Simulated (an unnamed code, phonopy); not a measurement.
# KI: B_T against temperature, fitted and tested on a withheld row

System: KI, 1 K and 1 I in the cell, space group Fm-3m. Cell as run: a = 4.821, b = 4.821, c = 4.821 Å, angles 60.0, 60.0, 60.0°, 2 atoms. From the study “KI (Fm-3m): a volume series of phonon spectra”.

Method: DFT LDA, scalar-relativistic, plane waves, PAW (unnamed code). Settings shared by all rows: cutoff 420 eV.

Phonopy-qha, vinet fit of F(V) at each temperature; no electronic free energy.

The table, with one value held back:

```
temperature (K)  B_T (GPa)
             75      15.29
            100      15.07
            125      14.84
            150      14.61
            175      14.37
            200      14.13
            225      13.88
            250      13.63
            275      13.38
            300      13.13
            325      12.87
            350      12.61
            375      12.35
            400      12.09
            425      11.82
            450      11.55
            475          ?
            500      11.00
            525      10.72
            550      10.44
```

Q: Choose a law, fit it, and give the withheld B_T (temperature = 475 K).

**Law.** Once most modes are excited, both the growth of the volume and the vibrations' own part of the curvature go almost in proportion to T, so B_T is close to a straight line. Only rows from 300 K up are used. In symbols, B_T = c0 + c1 τ, τ = T/100 K, with B_T in GPa.

**Fit.** Least squares on 10 rows: the means are 4.2 for τ and 11.858 for the value; the sums about the means are Sxx = 6.6 and Sxy = -7.101. So c1 = Sxy/Sxx = -1.0759 and c0 = 11.858 − c1 × 4.2 = 16.3768.

```
temperature (K)     τ  computed     fit  computed − fit
            300     3     13.13  13.149          -0.019
            325  3.25     12.87  12.880          -0.010
            350   3.5     12.61  12.611          -0.001
            375  3.75     12.35  12.342           0.008
            400     4     12.09  12.073           0.017
            425  4.25     11.82  11.804           0.016
            450   4.5     11.55  11.535           0.015
            500     5     11.00  10.997           0.003
            525  5.25     10.72  10.728          -0.008
            550   5.5     10.44  10.459          -0.019
```

The modulus falls by 1.08 GPa for each 100 K, 8.2 % of its value at 300 K.

**Prediction.** At temperature = 475 K, τ = 4.75, so the law predicts 11.266 GPa. The computed value is 11.27 GPa, within one unit of its last digit of the prediction. The row lies between fitted rows, so this is an interpolation. The miss is of the size of the rounding of the printed values.

Measured cost of this study's runs, whether or not they are used above (unnamed code, LDA, KI, 2 atoms, cutoff 420 eV), all on 4 threads of Arm Neoverse V1, shared host:

| run | k-mesh | q-mesh | runs | wall time |
| --- | --- | --- | --- | --- |
| SCF | 4×4×4 | – | 1 | 1 s |
| cell relaxation | 6×6×6 | – | 2 | 1.3 to 2.9 s each |
| cell relaxation | 8×8×8 | – | 1 | 3.2 s |
| DFPT phonons | 8×8×8 | 4×4×4 | 6 | 3 to 3.2 min each |
| SCF | 8×8×8 | – | 5 | 0.83 to 1.1 s each |

[Logs are printed without paths, hosts, clocks, repeated set-up lines and the standing remarks that a program may print on its own settings, such as how far it seeks lower states.]

[Hosts, paths, dates, database ids (printed as entryN), source tags and the programs' standing remarks are cut or masked in the printed files.]

[A step with changed settings may run another functional than the one named; its input shows which.]

[Pressures of single members of a volume series are the stress at the run's cutoff; with an incomplete basis they can lie off −dE/dV of the same runs, and they are not shown converged.]
